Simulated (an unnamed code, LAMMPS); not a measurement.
## Forces in amorphous Si (225 atoms) up the ladder of functionals

Wanted: a ladder of functionals for amorphous Si (225 atoms) at one geometry.

Method: Kohn-Sham DFT, PBE, PAW (set soft_2), plane waves, in the unnamed code.

**Experiments to compare with.** Si-Si coordination number quoted from the high-resolution X-ray diffraction study of Laaziri et al (as quoted in “Relationship between diffraction peak, network topology, and amorphous-forming ability in silicon and silica”, 2021, PMC8590056): number of Si about Si 3.9.

This is a report of a sequence of runs, with most program output left out.

### 1. Set-up

The cell holds 225 atoms: 225 Si. Its edges and angles: a = 16.453 Å, b = 16.453 Å, c = 16.453 Å, α = 90.0°, β = 90.0°, γ = 90.0°. 225 atoms (225 Si) placed at random at 2.36 g/cm³, melted at 2500 K for 10 ps at fixed volume with the EDIP (Justo, Bazant, Kaxiras, Bulatov and Yip, Phys. Rev. B 58, 2539 (1998)). Quenched from 2500 K to 100 K at 6 K/ps and fixed volume, held 5 ps.

What the set-up can't give: The quench rate of 6 K/ps far exceeds what a furnace or splat quench reaches, so expect more defects and frozen-in strain than in a real sample. The starting topology of bonds comes from the classical model, and needn't be the one that DFT or experiment would give. Only the Γ point is sampled, in a cell whose shortest periodic width is 16 Å.

### 2. The classical run that made the cell

A classical potential supplies the starting structure, since it reaches far longer times than DFT.

This step: classical MD, EDIP (Justo, Bazant, Kaxiras, Bulatov and Yip, Phys. Rev. B 58, 2539 (1998)) (LAMMPS 22 Jul 2025 - Update 4).

Input file in.lmp:

```
# melt-quench of Si225
units metal
atom_style atomic
boundary p p p
region box block 0 16.4529 0 16.4529 0 16.4529
create_box 1 box
mass 1 28.0850   # Si
create_atoms 1 random 225 428918 NULL overlap 1.95 maxtry 2000
pair_style edip
pair_coeff * * Si.edip Si
neigh_modify delay 0 every 1 check yes
thermo_style custom step time temp pe press density
thermo_modify norm yes
timestep 0.001
thermo 100
min_style cg
minimize 1e-4 1e-4 200 2000
reset_timestep 0
velocity all create 2500 428919 mom yes dist gaussian
fix lim all nve/limit 0.05
fix lan all langevin 2500 2500 0.1 428920 zero yes
thermo 500
run 1000 post no
unfix lim
unfix lan
thermo 1666
fix md all nvt temp 2500 2500 0.1
run 10000 post no
unfix md
thermo 40000
fix md all nvt temp 2500 100 0.1
run 400000 post no
unfix md
thermo 2500
fix md all nvt temp 100 100 0.1
run 5000 post no
unfix md
write_dump all custom glass.dump id type xs ys zs modify sort id
```

On the command line:

```console
> lmp -in in.lmp -log none -nocite
```

### 3. Plane-wave single point

This run is the reference for what follows, at a cutoff of 420 eV.

Input file input.yaml:

```yaml
crystal:
  lattice:
    - [16.4529, 0.0, 0.0]
    - [0.0, 16.4529, 0.0]
    - [0.0, 0.0, 16.4529]
  atoms:
    - { symbol: Si, position: [0.87436, 0.82352, 0.55896] }
    - { symbol: Si, position: [0.7696, 0.44154, 0.13051] }
    - { symbol: Si, position: [0.42342, 0.56587, 0.44574] }
    - { symbol: Si, position: [0.1762, 0.0414, 0.84921] }
    - { symbol: Si, position: [0.8892, 0.33927, 0.92512] }
    - { symbol: Si, position: [0.85439, 0.10179, 0.12131] }
    - { symbol: Si, position: [0.57556, 0.13812, 0.52783] }
    - { symbol: Si, position: [0.2545, 0.11808, 0.65393] }
    - { symbol: Si, position: [0.55959, 0.88686, 0.36738] }
    - { symbol: Si, position: [0.05958, 0.15876, 0.00941] }
    - { symbol: Si, position: [0.55627, 0.86243, 0.59601] }
    - { symbol: Si, position: [0.41998, 0.9586, 0.13128] }
    - { symbol: Si, position: [0.19538, 0.28531, 0.02038] }
    - { symbol: Si, position: [0.90226, 0.44752, 0.07217] }
    - { symbol: Si, position: [0.82071, 0.89872, 0.87352] }
    - { symbol: Si, position: [0.77383, 0.50821, 0.55227] }
    - { symbol: Si, position: [0.6786, 0.00026, 0.69747] }
    - { symbol: Si, position: [0.61279, 0.79842, 0.2058] }
    - { symbol: Si, position: [0.5416, 0.39548, 0.82749] }
    - { symbol: Si, position: [0.50605, 0.92918, 0.82677] }
    - { symbol: Si, position: [0.77938, 0.77947, 0.66274] }
    - { symbol: Si, position: [0.45174, 0.96669, 0.60073] }
    - { symbol: Si, position: [0.28151, 0.28889, 0.50677] }
    - { symbol: Si, position: [0.08748, 0.57466, 0.47812] }
    - { symbol: Si, position: [0.86869, 0.23901, 0.16473] }
    - { symbol: Si, position: [0.7051, 0.18971, 0.97729] }
    - { symbol: Si, position: [0.01334, 0.13026, 0.48748] }
    - { symbol: Si, position: [0.14217, 0.42714, 0.77043] }
    - { symbol: Si, position: [0.96692, 0.05735, 0.04435] }
    - { symbol: Si, position: [0.94556, 0.08428, 0.32325] }
    - { symbol: Si, position: [0.66533, 0.97817, 0.05223] }
    - { symbol: Si, position: [0.13895, 0.20652, 0.67441] }
    [... 187 atom lines left out ...]
    - { symbol: Si, position: [0.61898, 0.54899, 0.69373] }
    - { symbol: Si, position: [0.36561, 0.39933, 0.9761] }
    - { symbol: Si, position: [0.45182, 0.25165, 0.68955] }
    - { symbol: Si, position: [0.39045, 0.71302, 0.2101] }
    - { symbol: Si, position: [0.5541, 0.72379, 0.92397] }
    - { symbol: Si, position: [0.02433, 0.95705, 0.1378] }
kpoints:
  mp_grid: { grid: [1, 1, 1] }
hamiltonian:
  xc: pbe
scf:
  occupations: { method: fermi_dirac, width: 0.025 }
output:
  forces: true
  stress: true
  populations: true
  dos:
    method: { smearing: { sigma: 0.08 } }
    de: 0.1
    projected: { site_lists: { Si: [Si] } }
  eigenvalues: true
  write_density: true
  write_potential: true
  volumetric_format: npy
```

On the command line:

```console
> dft run input.yaml --threads 8 --pin off --max-ram 15872MiB --backend cpu --events-out ev --progress --plain --runs-dir out
```

It took 91 s on 8 threads of Arm Neoverse V2, shared host; peak memory 6.9 GiB.

Numbers from this run:

```yaml
free_energy: -142993.7239 eV
free_energy_per_atom: -635.5277 eV/atom
scf_cycles: 10
pressure: 0.9185 GPa
r_m_s_force_component: 0.3681 eV/Å
longest_force: 1.81 eV/Å
fermi_energy: 6.563 eV
levels_partly_filled_by_over_2_per_cent: 6
spilling_of_the_projection: 0.01222
```

The r.m.s. force component of 0.37 eV/Å and the pressure of 0.92 GPa set the scale for the differences below.

### 4. Functional r2SCAN (500 eV)

The meta-GGA r2SCAN uses the kinetic energy density as well as the density and its gradient. Besides, the cutoff goes from 420 to 500 eV.

This step: Kohn-Sham DFT, r2SCAN, PAW (set soft_2), plane waves (unnamed code).

input.yaml, as its differences from that of step 3:

```diff
@@ -10,3 +10,3 @@
 hamiltonian:
-  xc: pbe
+  xc: r2scan
 scf:
@@ -22,4 +22 @@
   eigenvalues: true
-  write_density: true
-  write_potential: true
-  volumetric_format: npy
```

Elapsed: 2.7 min, on 8 threads; peak memory 12 GiB; 21 min of CPU time.

Forces differ from the reference by 79 meV/Å r.m.s., 22 % of their size; the pressure by -1.1 GPa. It took 2.7 min and 15 cycles; the reference's time can't be set against it, since the two runs asked for unlike analyses.

### 5. Functional LDA

LDA has no gradient correction and tends to overbind.

This step: Kohn-Sham DFT, LDA, PAW (set soft_2), plane waves (unnamed code).

input.yaml, as its differences from that of step 4:

```diff
@@ -10,3 +10,3 @@
 hamiltonian:
-  xc: r2scan
+  xc: lda
 scf:
```

Run time: 77 s. Hardware: 8 threads; peak memory 6.4 GiB; 10 min of CPU time.

Forces differ from the reference by 28 meV/Å r.m.s., 7.7 % of their size; the pressure by -3.3 GPa.

### 6. Functional HSE06, support functions

HSE06 mixes in a quarter of exact exchange at short range, which counters self-interaction, at a higher cost. Besides, the basis becomes support functions.

This step: Kohn-Sham DFT, HSE06, PAW (set soft_2), localised support functions (medium) (unnamed code).

input.yaml, the sections that differ from step 5:

```yaml
hamiltonian:
  xc: hse06
scf:
  occupations: { method: fermi_dirac, width: 0.025 }
  eigensolver: { kind: { support_functions: { accuracy: medium } } }
  mixing: { beta: 0.4 }
  max_iter: 150
output:
  forces: true
  stress: true
  populations: true
  dos:
    method: { smearing: { sigma: 0.08 } }
    de: 0.1
    projected: { site_lists: { Si: [Si] } }
# crystal, kpoints: as in step 5
```

The job ended after 12 min (8 threads; peak memory 13 GiB; 1.6 h of CPU time).

The program notes that the band table was not solved further than the SCF left it and it switched symmetry off.

Keys that differ from the reference: hamiltonian.xc = "hse06", support_functions.accuracy = "medium", scf.max_iter = 150 and scf.mixing.beta = 0.4.

Forces differ from the reference by 97 meV/Å r.m.s., 26 % of their size; the pressure by -1.5 GPa. It took 12 min and 12 cycles; the reference's time can't be set against it, since the two runs asked for unlike analyses. The two runs also began from different starting densities, which bears on cycles and time.

### 7. Functional PBEsol

PBEsol restores the gradient expansion of exchange for slowly varying densities and usually gives shorter bonds in solids than PBE.

This step: Kohn-Sham DFT, PBEsol, PAW (set soft_2), plane waves (unnamed code).

input.yaml, the sections that differ from step 6:

```yaml
hamiltonian:
  xc: pbesol
scf:
  occupations: { method: fermi_dirac, width: 0.025 }
output:
  forces: true
  stress: true
  populations: true
  dos:
    method: { smearing: { sigma: 0.08 } }
    de: 0.1
    projected: { site_lists: { Si: [Si] } }
  eigenvalues: true
# crystal, kpoints: as in step 6
```

The job ended after 79 s (8 threads; peak memory 6.9 GiB; 10 min of CPU time).

Forces differ from the reference by 18 meV/Å r.m.s., 5.0 % of their size; the pressure by -1.9 GPa.

### 8. Another setting: accuracy = "medium" and scf.lower_state_search = "light"

Changed here: accuracy = "medium" and scf.lower_state_search = "light".

This step: Kohn-Sham DFT, PBE, PAW (set soft_2), plane waves (unnamed code).

input.yaml, as its differences from that of step 7:

```diff
@@ -10,5 +10,6 @@
 hamiltonian:
-  xc: pbesol
+  xc: pbe
 scf:
   occupations: { method: fermi_dirac, width: 0.025 }
+  lower_state_search: light
 output:
@@ -22 +23,2 @@
   eigenvalues: true
+accuracy: medium
```

Run time: 83 s. Hardware: 8 threads; peak memory 6.9 GiB.

Forces differ from the reference by 0 meV/Å r.m.s., 1.0e-4 % of their size. The change had no effect here: energy, forces and cycles are those of the reference.

### 9. Cost against change

Each row is set against the plane-wave reference (Kohn-Sham DFT, PBE, PAW (set soft_2), plane waves; r.m.s. force component 0.368 eV/Å). Energies are set beside the reference only for runs with its functional, potentials and electron count. Times are for 8 threads of Arm Neoverse V2, shared host. The reference's time includes grids, which some other runs skip.

```csv
run,"Δ force, r.m.s. (meV/Å)",share of r.m.s. force (%),Δ energy (meV/atom),Δ pressure (GPa),cycles,time,host memory (GiB)
reference,-,-,-,-,10,91 s,6.9
functional r2SCAN (500 eV),79.4,21.6,-,-1.09,15,2.7 min,12
functional LDA,28.5,7.73,-,-3.33,10,77 s,6.4
"functional HSE06, support functions",97.1,26.4,-,-1.52,12,12 min,13
functional PBEsol,18.4,5.00,-,-1.92,10,79 s,6.9
accuracy = "medium" and scf.lower_state_search = "light",0,1.0e-4,0,0,10,83 s,6.9
```

### 10. What the reference run shows

The comparisons rest on this run, so its electronic structure is set out here.

Neighbours are counted within 2.77 Å (Si-Si).

Length of the force by element and coordination:

```csv
element,coordination,atoms,mean length of the force (eV/Å),spread,least,most
Si,all,225,0.587,0.248,0.0574,1.81
Si,4,191,0.577,0.227,0.122,1.26
Si,5,34,0.647,0.338,0.0574,1.81
```

The mean of these charges, 0.049 e, is only the charge that the projection spills.

Löwdin charges by element and coordination (they lack the spilled electrons, 0.049 e an atom on average):

```csv
element,coordination,atoms,mean charge (e),spread,least,most
Si,all,225,0.0489,0.0285,-0.0304,0.173
Si,4,191,0.0515,0.0265,-0.0304,0.173
Si,5,34,0.0343,0.0344,-0.0262,0.145
```

Density of states as counts of states in windows of 1 eV (from the Fermi level), total and the larger projections:

```csv
from (eV),to (eV),total,Si p,Si s
-13,-12,9.0,1.6,7.4
-12,-11,38.9,10.4,28.2
-11,-10,55.7,18.6,36.8
-10,-9,61.2,21.5,39.3
-9,-8,64.8,24.8,39.7
-8,-7,57.8,26.8,30.7
-7,-6,62.2,34.3,27.4
-6,-5,63.7,41.7,21.4
-5,-4,78.6,64.7,13.2
-4,-3,111.7,98.6,11.9
-3,-2,132.0,120.2,9.9
-2,-1,101.6,92.5,7.0
-1,0,62.3,52.3,7.7
0,1,66.1,46.2,14.6
1,2,102.1,66.0,22.4
2,3,133.9,84.5,24.0
```

The curve was stored every 0.10 eV, coarse against its broadening of 0.08 eV, so these counts are rough.

The levels nearest the highest filled one (over half full), pooled over k-points and spins:

```csv
level less the highest filled one (eV),occupation
-0.168,2.00
-0.131,2.00
-0.0913,1.98
-0.0552,1.93
-0.0189,1.71
0,1.48
0.0485,0.576
0.0719,0.274
0.117,0.051
0.178,0.004
0.185,0.003
0.252,0
```

Valence density in the bc plane at fractional x = 0.144, with atoms of Si within 0.2 Å of it. It is the smooth field of the valence electrons, not physical close to the nuclei.

Ten even steps from '0' (0.02 e/Å³) to '9' (0.55 e/Å³), each cell a mean:
```
245567642111235666556773146410001355226631000000
246654211111124663378775555310000124566531000000
466653323443323553466422111100000001123322100012
875677775686321235776431100000000000001223221125
666555763355310013575565311122332110001245665445
211111358985210013662256422356555542224675358642
000000147887533346897542111355214764445677677521
100001246314887656764210001247876432222234688642
310001235545655668863100001358864210000013565466
532100011221111369985210012555553211112234675688
443321000000000135666421113688653223467666654444
246654210000000013699642124677432224689655421011
256324642100000001467643334454210011234554210001
478535653222210001245542212222110000111233221123
798643222356654222356531000001111233333443345555
265310001366326767655642000000123565467643345741
664211113578656778622552100000012453246421112455
333223455798643235787531000000011357764100000112
111234751256321246887421000112334556542100000000
000012455675323575237754344566689875543221100000
110000012344445676468997579876566544456655543222
321000000124566533223466566532222111246645886654
544333221124687531001247864210011123467876554445
356568753223566542112357775210001356458742111112
```
Columns run along b (16.5 Å), rows up along c (16.5 Å). Atoms in or near the plane, at fractional coordinates: Si at (0.43, 0.77), Si at (0.21, 0.67), Si at (0.64, 0.72), Si at (0.98, 0.34), Si at (0.76, 0.98), Si at (0.18, 0.22), Si at (0.41, 0.31), Si at (0.75, 0.31), Si at (0.08, 0.45), Si at (0.50, 0.97), Si at (0.36, 0.91), Si at (0.38, 0.17), Si at (0.26, 0.33).

Electrostatic potential energy in the bc plane at fractional x = 0.144, with atoms of Si within 0.2 Å of it. With pseudopotentials it is smooth inside the atoms' cores, unlike the true potential.

Values in eV, 13 rows by 16 columns, each cell a mean:
```
  2 -13   6   8   5 -12 -11 -16 -25   7  10  -6 -27   5  10  10
-13  -4   1   0   7 -15 -15   6   8  10  10   9   8   6   9   8
 -3   2 -19 -22   8   8 -19 -18   8   7   1   8   9  -1 -10   5
  9  10   2 -18   4   1  -9  -7   8  -5 -41   0   5  -6 -18   6
  8  10   1 -28   0 -15  -1   9   9  -2  -2   8   9   8 -15 -15
  6   9  10   9   9   3 -10   6   8 -13  -7   7   3  -5  -3  -3
  0 -23   4   9  10   8   1   3   6   0   7   7   0 -11   7   9
 -5 -22   3   6   4   9   4   4   8   7   9   8   7   5   5   1
-20   8   9  -9 -37   0 -30  -6  10   9   8 -15 -26   5   6 -29
  6   7 -12 -12   1   5 -13   2  10   9   9  -2  -7   9  10   6
  9   8 -15 -14   6 -12 -32   3   3   0  -2  -4   3   6   9   9
  7   9   9   6   2   2  -2  -7 -19   4   4   6   3 -29  -3   1
  2 -11   6   7  -3   4   9  -1  -6   8   9   0 -15  -1   6   3
```
Columns run along b (16.5 Å; values clipped at the 3rd and 97th percentile), rows up along c (16.5 Å). Atoms in or near the plane, at fractional coordinates: Si at (0.43, 0.77), Si at (0.21, 0.67), Si at (0.64, 0.72), Si at (0.98, 0.34), Si at (0.76, 0.98), Si at (0.18, 0.22), Si at (0.41, 0.31), Si at (0.75, 0.31), Si at (0.08, 0.45), Si at (0.50, 0.97), Si at (0.36, 0.91), Si at (0.38, 0.17), Si at (0.26, 0.33).

Löwdin charges run from -0.03 to +0.17 e, about a mean that is the spilled charge alone. Within 0.4 eV of the Fermi level the largest share is Si p (81 % of the projected weight).

### 11. Structure statistics

Bonds and neighbours are counted at the geometry of the runs.

Density 2.36 g/cm³, 19.79 Å³ an atom.

Pair distribution function in bins of 0.1 Å:

```csv
r (Å),total
2.15,0.00
2.25,0.46
2.35,6.47
2.45,4.18
2.55,0.33
2.65,0.00
2.75,0.00
2.85,0.00
2.95,0.14
3.05,0.42
3.15,0.38
3.25,0.34
3.35,0.47
3.45,0.65
3.55,0.90
3.65,1.67
3.75,2.27
3.85,2.40
3.95,1.98
4.05,1.50
4.15,1.11
4.25,0.86
4.35,0.84
4.45,0.83
4.55,0.78
4.65,0.77
4.75,0.84
4.85,0.81
4.95,0.71
5.05,0.71
5.15,0.71
5.25,0.89
5.35,0.99
5.45,0.96
5.55,1.03
5.65,1.11
5.75,1.24
5.85,1.25
5.95,1.11
6.05,0.99
6.15,0.95
6.25,0.85
6.35,1.02
6.45,0.88
```

Bonds by pair of elements; cutoffs follow the first minimum of g(r), held within bounds set by covalent radii, and pairs that aren't listed don't count as bonded:

```csv
pair A-B,cutoff (Å),bonds,mean length (Å),spread (Å),shortest (Å),B about A,A about B
Si-Si,2.77,467,2.39,0.055,2.25,4.15,4.15
```

How many atoms have how many bonded neighbours:

```csv
element,mean,4,5
Si,4.15,191,34
```

Rings of the network by King's shortest-path rule, up to 12 atoms, one path for each pair of neighbours; H, halogens, alkali and alkaline-earth atoms are left out, and the last column divides by all other atoms, bonded or not:

```csv
ring size (atoms),rings,per network atom
3,7,0.031
4,20,0.089
5,123,0.547
6,216,0.96
7,92,0.409
8,11,0.049
```

The first peak of g(r) lies near 2.4 Å. Counting bonds as in the table, 85 % of Si atoms have 4 bonded neighbours. Rings of 6 atoms are the most common (46 % of those counted); sizes run from 3 to 8.

A closer look about Si56, which has 5 bonded neighbours where the commonest count for Si is 4: 8 atoms, nearest first, numbered in the order of the input, with positions taken from that point.

```csv
atom,x,y,z,distance (Å),bonds,Löwdin charge (e),Fx,Fy,Fz (eV/Å)
Si56,0.00,0.00,0.00,0.00,5,0.05,-0.57,-0.36,-0.05
Si101,1.82,-1.11,1.08,2.39,4,0.06,0.13,0.14,0.86
Si156,-1.03,2.15,-0.47,2.43,4,0.07,-0.35,0.29,0.47
Si21,1.85,0.49,-1.60,2.49,5,0.05,1.64,0.71,-0.28
Si195,0.15,-1.30,-2.13,2.50,5,0.04,-0.89,-0.01,-0.27
Si169,-1.59,-1.81,0.72,2.52,5,0.01,-0.36,-0.01,0.09
Si224,-1.86,-0.42,2.70,3.30,4,0.06,0.19,0.04,-0.16
Si51,2.08,2.66,-0.51,3.42,4,0.06,0.16,0.40,0.46
```

The column of bonds counts only the pairs Si-Si within 2.77 Å; other neighbours, such as metal atoms beside each other in a compound, aren't counted, and periodic images can show an atom twice.

### 12. What came out

| Quantity | Value |
| --- | --- |
| free energy per atom | -635.5277 eV/atom |
| pressure | 0.9185 GPa |
| r.m.s. force component | 0.3681 eV/Å |
| wall time of the 6 DFT runs | 20 min |

**Reading.** Changes of model move the forces as follows: functional PBEsol (5.0 %), functional LDA (7.7 %), functional r2SCAN (500 eV) (22 %) and functional HSE06, support functions (26 %). Accuracy = "medium" and scf.lower_state_search = "light" had no effect here: forces stay within 0.002 meV/Å and the energy within 0.002 meV/atom.

Counting bands leaves a spacing of only 0.048 eV (at Γ alone), which the smearing bridges: 6 levels are partly filled by over 2 %, so a gap, if any, is small at this level. Counting bonds as in the table, 85 % of Si atoms have 4 bonded neighbours.

**Limits.** The force components of 0.37 eV/Å r.m.s. hold both thermal displacement and the mismatch between the potential that made the cell and DFT. The pressure of a single frame lacks the kinetic term.

Calculation beside experiment:

```csv
quantity,measured,this cell,difference,method of the measurement
number of Si about Si,3.9,4.15,+6.4 %,X-ray diffraction
```

The cell differs from the measured neighbour counts by up to 6.4 %. The network comes from the model that made the cell; DFT did not move the atoms, so distances and counts test that model. Our coordination numbers hang on a cutoff, and experiments count neighbours in their own ways.

[Logs are printed without paths, hosts, clocks, repeated set-up lines and the standing remarks that a program may print on its own settings, such as how far it seeks lower states.]

[Hosts, paths, dates, database ids (printed as entryN), source tags and the programs' standing remarks are cut or masked in the printed files.]
